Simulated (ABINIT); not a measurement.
# A GW run on V2O5 (Pmmn) in ABINIT, with inputs changed

What do changed inputs do to GW on V2O5 (Pmmn)?

Method: LDA and many-body steps on it, plane waves, in ABINIT 10.8.3.

This is a report of a sequence of runs, with most program output left out.

**1. The starting structure**

Symmetry: Pmmn, No. 59, orthorhombic system. The conventional cell has a = 3.564 Å, b = 11.512 Å, c = 4.368 Å, α = 90.00°, β = 90.00°, γ = 90.00°. Nearest to V lie 5 O at 1.58 to 2.02 Å. Nearest to O lie 1 V at 1.58 Å. Nearest to O lie 3 V at 1.88 to 2.02 Å. Nearest to O lie 2 V at 1.78 Å. Farther neighbours and most contacts between anions are not listed.

The cell and positions come from the Crystallography Open Database and are kept as given unless a step says otherwise.

**2. Screening, 2×1×2 mesh, 116 bands, screening to 87.1 eV**

This step: ABINIT 10.8.3; RPA screening on LDA, plane waves, norm-conserving pseudopotentials.

The RPA dielectric matrix is built and inverted for each q.

File run.abi:

```
acell 3*1.0 Angstrom
rprim 
  3.564000000000 0.000000000000 0.000000000000
  0.000000000000 11.512000000000 0.000000000000
  0.000000000000 0.000000000000 4.368000000000
ntypat 2
znucl 23 8
natom 14
typat 1 1 1 1 2 2 2 2 2 2 2 2 2 2
xred 
  0.000000000000 0.851180000000 0.108300000000
  0.000000000000 0.148820000000 0.108300000000
  0.500000000000 0.351180000000 0.891700000000
  0.500000000000 0.648820000000 0.891700000000
  0.000000000000 0.854300000000 0.469000000000
  0.000000000000 0.145700000000 0.469000000000
  0.500000000000 0.354300000000 0.531000000000
  0.500000000000 0.645700000000 0.531000000000
  0.000000000000 0.681100000000 0.997000000000
  0.000000000000 0.318900000000 0.997000000000
  0.500000000000 0.181100000000 0.003000000000
  0.500000000000 0.818900000000 0.003000000000
  0.000000000000 0.000000000000 0.999000000000
  0.500000000000 0.500000000000 0.001000000000
pp_dirpath "pseudos"
pseudos "V.upf, O.upf"
ecut 38
ngkpt 2 1 2
nshiftk 1
shiftk 0 0 0
kptopt 1
chksymbreak 0
istwfk *1
occopt 1
irdwfk 1
optdriver 3
nband 116
ecuteps 3.2
inclvkb 2
awtr 1
symchi 1
indata_prefix "in"
outdata_prefix "out"
tmpdata_prefix "tmp"
```

Launch:

```sh
$ OMP_NUM_THREADS=1 mpirun -n 4 abinit run.abi > log
```

The job ended after 74 s (4 MPI ranks of Arm Neoverse V2, shared host; peak memory 2.7 GiB).

This step gave:

| Quantity | Value |
| --- | --- |
| ε∞ with local fields, on this mesh, along the program's q direction | 4.179 |
| the same without local fields | 6.543 |
| plasma frequency | 29.35 eV |
| plane waves in the screening matrix | 335 |

Local fields lower ε∞ by 36 %. On a Γ-centred mesh this coarse the value itself is usually too large, while a short band sum pulls it down.

**3. Base**

The self-energy is evaluated for the states that the input lists, and the levels follow from it, in one-shot runs by the linearised quasiparticle equation.

This step: G0W0 on LDA, plane waves, norm-conserving pseudopotentials.

run.abi: that of step 2 with these lines changed.

```diff
@@ -35,8 +35,19 @@
 irdwfk 1
-optdriver 3
+optdriver 4
 nband 116
+gwcalctyp 0
+ecutsigx 38
+symsigma 1
+nkptgw 3
+kptgw 
+  0.5000000000 0.0000000000 0.5000000000
+  0.0000000000 0.0000000000 0.0000000000
+  0.0000000000 0.0000000000 0.5000000000
+bdgw 
+  55 58
+  55 58
+  55 58
 ecuteps 3.2
-inclvkb 2
-awtr 1
-symchi 1
+irdscr 1
+ppmodel 1
 indata_prefix "in"
```

The job ended after 14 s (4 MPI ranks; peak memory 2.7 GiB).

Numbers from this step:

```
G0W0 gap on the points computed              : 3.976 eV
starting gap on the mesh                     : 1.747 eV
k of the valence top                         : 0.5, 0, 0.5
k of the conduction bottom                   : 0, 0, 0
Z at the valence top                         : 0.744
Z at the conduction bottom                   : 0.753
least direct G0W0 gap on the computed points : 4.251 eV
```

The gap on the mesh goes from 1.75 eV to 3.98 eV, a correction of +2.23 eV.

**4. No symmetry in the self-energy**

run.abi: that of step 3 with these lines changed.

```diff
@@ -39,3 +39,3 @@
 ecutsigx 38
-symsigma 1
+symsigma 0
 nkptgw 3
```

Run time: 14 s. Hardware: 4 MPI ranks; peak memory 2.6 GiB.

Numbers from this step:

| Property | Result |
| --- | --- |
| G0W0 gap on the points computed | 3.976 eV |
| starting gap on the mesh | 1.747 eV |
| k of the valence top | 0.5, 0, 0.5 |
| k of the conduction bottom | 0, 0, 0 |
| Z at the valence top | 0.744 |
| Z at the conduction bottom | 0.753 |
| least direct G0W0 gap on the computed points | 4.251 eV |

Against G0W0 in ABINIT (2×1×2 mesh, 116 bands, screening to 87.1 eV, Godby-Needs plasmon pole), the gap moves by +0.000 eV.

**5. Scissors in G**

run.abi: that of step 4 with these lines changed.

```diff
@@ -39,3 +39,3 @@
 ecutsigx 38
-symsigma 0
+symsigma 1
 nkptgw 3
@@ -52,2 +52,3 @@
 ppmodel 1
+mbpt_sciss 0.5 eV
 indata_prefix "in"
```

Wall time 14 s (4 MPI ranks); peak memory 2.7 GiB; 54 s of CPU time.

Numbers from this step:

- G0W0 gap on the points computed: 4.069 eV
- starting gap on the mesh: 1.747 eV
- k of the valence top: 0.5, 0, 0.5
- k of the conduction bottom: 0, 0, 0
- Z at the valence top: 0.745
- Z at the conduction bottom: 0.754
- least direct G0W0 gap on the computed points: 4.345 eV

**6. Exchange cutoff**

run.abi: that of step 5 with these lines changed.

```diff
@@ -38,3 +38,3 @@
 gwcalctyp 0
-ecutsigx 38
+ecutsigx 76
 symsigma 1
@@ -52,3 +52,2 @@
 ppmodel 1
-mbpt_sciss 0.5 eV
 indata_prefix "in"
```

Wall time 14 s (4 MPI ranks); peak memory 2.6 GiB.

Numbers from this step:

```yaml
g0w0_gap_on_the_points_computed: 3.971 eV
starting_gap_on_the_mesh: 1.747 eV
k_of_the_valence_top: 0.5, 0, 0.5
k_of_the_conduction_bottom: 0, 0, 0
z_at_the_valence_top: 0.744
z_at_the_conduction_bottom: 0.753
least_direct_g0w0_gap_on_the_computed_points: 4.246 eV
```

**7. Broadening of the poles**

run.abi: that of step 6 with these lines changed.

```diff
@@ -38,3 +38,3 @@
 gwcalctyp 0
-ecutsigx 76
+ecutsigx 38
 symsigma 1
@@ -52,2 +52,3 @@
 ppmodel 1
+zcut 0.5 eV
 indata_prefix "in"
```

Wall time 14 s (4 MPI ranks); peak memory 2.7 GiB.

Numbers from this step:

```yaml
g0w0_gap_on_the_points_computed: 3.976 eV
starting_gap_on_the_mesh: 1.747 eV
k_of_the_valence_top: 0.5, 0, 0.5
k_of_the_conduction_bottom: 0, 0, 0
least_direct_g0w0_gap_on_the_computed_points: 4.253 eV
```

Against G0W0 in ABINIT (2×1×2 mesh, 116 bands, screening to 87.1 eV, Godby-Needs plasmon pole), the gap moves by +0.000 eV.

**8. Fewer bands in the self-energy**

run.abi: that of step 7 with these lines changed.

```diff
@@ -36,3 +36,3 @@
 optdriver 4
-nband 116
+nband 76
 gwcalctyp 0
@@ -52,3 +52,2 @@
 ppmodel 1
-zcut 0.5 eV
 indata_prefix "in"
```

It took 11 s on 4 MPI ranks; peak memory 2.7 GiB; 45 s of CPU time.

Numbers from this step:

```yaml
g0w0_gap_on_the_points_computed: 3.884 eV
starting_gap_on_the_mesh: 1.747 eV
k_of_the_valence_top: 0.5, 0, 0.5
k_of_the_conduction_bottom: 0, 0, 0
z_at_the_valence_top: 0.751
z_at_the_conduction_bottom: 0.757
least_direct_g0w0_gap_on_the_computed_points: 4.172 eV
```

**9. Another k mesh than the file's**

run.abi: that of step 8 with these lines changed.

```diff
@@ -27,3 +27,3 @@
 ecut 38
-ngkpt 2 1 2
+ngkpt 3 2 3
 nshiftk 1
@@ -36,3 +36,3 @@
 optdriver 4
-nband 76
+nband 116
 gwcalctyp 0
```

Run time: 2.6 s. Hardware: 4 MPI ranks; peak memory 0.06 GiB.

The run stopped with an error after 2.6 s.

The program's words: Cannot continue, basic dimensions/parameters reported in the header do not agree with input file. Check consistency between the content of the WFK external file and the input file.

The fault put into this input: another k mesh than the file's.

**10. Exchange cutoff of one hartree**

run.abi: that of step 9 with these lines changed.

```diff
@@ -27,3 +27,3 @@
 ecut 38
-ngkpt 3 2 3
+ngkpt 2 1 2
 nshiftk 1
@@ -38,3 +38,3 @@
 gwcalctyp 0
-ecutsigx 38
+ecutsigx 1
 symsigma 1
```

The job ended after 4.5 s (4 MPI ranks; peak memory 1.3 GiB).

The run ended normally, though the input holds a fault or crude settings.

The fault put into this input: exchange cutoff of one hartree. It printed a gap of 6.16 eV, an artefact of the input.

**11. The runs together**

Times are wall times on 4 MPI ranks of Arm Neoverse V2, shared host, good to a factor of about two. A run's time includes the screening step that it read.

| run | mesh | bands | screening cutoff (eV) | DFT gap (eV) | gap on the mesh (eV) | direct (eV) | ε∞ used | time |
| --- | --- | --- | --- | --- | --- | --- | --- | --- |
| base | 2×1×2 | 116 | 87.1 | 1.747 | 3.976 | 4.251 | 4.18 | 87 s |
| no symmetry in the self-energy | 2×1×2 | 116 | 87.1 | 1.747 | 3.976 | 4.251 | 4.18 | 87 s |
| scissors in G | 2×1×2 | 116 | 87.1 | 1.747 | 4.069 | 4.345 | 4.18 | 87 s |
| exchange cutoff | 2×1×2 | 116 | 87.1 | 1.747 | 3.971 | 4.246 | 4.18 | 87 s |
| broadening of the poles | 2×1×2 | 116 | 87.1 | 1.747 | 3.976 | 4.253 | 4.18 | 87 s |
| fewer bands in the self-energy | 2×1×2 | 76 | 87.1 | 1.747 | 3.884 | 4.172 | 4.18 | 85 s |

**12. Summary of results**

```
base                           : 3.976 eV
no symmetry in the self-energy : 3.976 eV
scissors in G                  : 4.069 eV
exchange cutoff                : 3.971 eV
broadening of the poles        : 3.976 eV
fewer bands in the self-energy : 3.884 eV
known limits                   : not at the basis limit; no spin polarisation; d states lean on the start; coarse k mesh
```

**Reading.** No symmetry in the self-energy: no change against base (keys changed: symsigma). Scissors in G: +0.093 eV against base (keys changed: mbpt_sciss). Exchange cutoff: −0.005 eV against base (keys changed: ecutsigx). Broadening of the poles: no change against base (keys changed: zcut). Fewer bands in the self-energy: −0.092 eV against base (keys changed: nband). Bands and cutoff are finite, so the gap is not at the basis limit. The miss can reach some tenths of an eV and take either sign; the mesh is an error of its own. In the G0W0 runs levels were corrected at 3 k points alone, so a gap called «on the mesh» is the least over those, and an edge elsewhere would be missed. The 2×1×2 mesh is coarse for this cell, which bears on the long-range parts of exchange and screening. The runs have no spin polarisation. For a closed low-spin shell that is the natural state; where a d or f shell is open it is a constraint, and the gap is then not the crystal's own. With d states at the gap, one-shot GW leans hard on its start.

[Paths, hosts, dates, memory and timing lines, banners, echoed tables and standing remarks are left out of the program output.]

[Logs are printed without paths, hosts, clocks, repeated set-up lines and the standing remarks that a program may print on its own settings, such as how far it seeks lower states.]

[Runs of the session that timed out or met a known fault of the program may be left out.]

[Hosts, paths, dates, database ids (printed as entryN), source tags and the programs' standing remarks are cut or masked in the printed files.]

[G0W0 gaps are taken among the corrected bands and points alone; a level outside them can change the order at an edge.]

[Where the unnamed code stands beside ABINIT at settings called matched, ABINIT's density can come from a denser mesh and the files from another edition; pairs whose starting gaps differed by over 0.03 eV were left out, so agreement reads better than it is.]
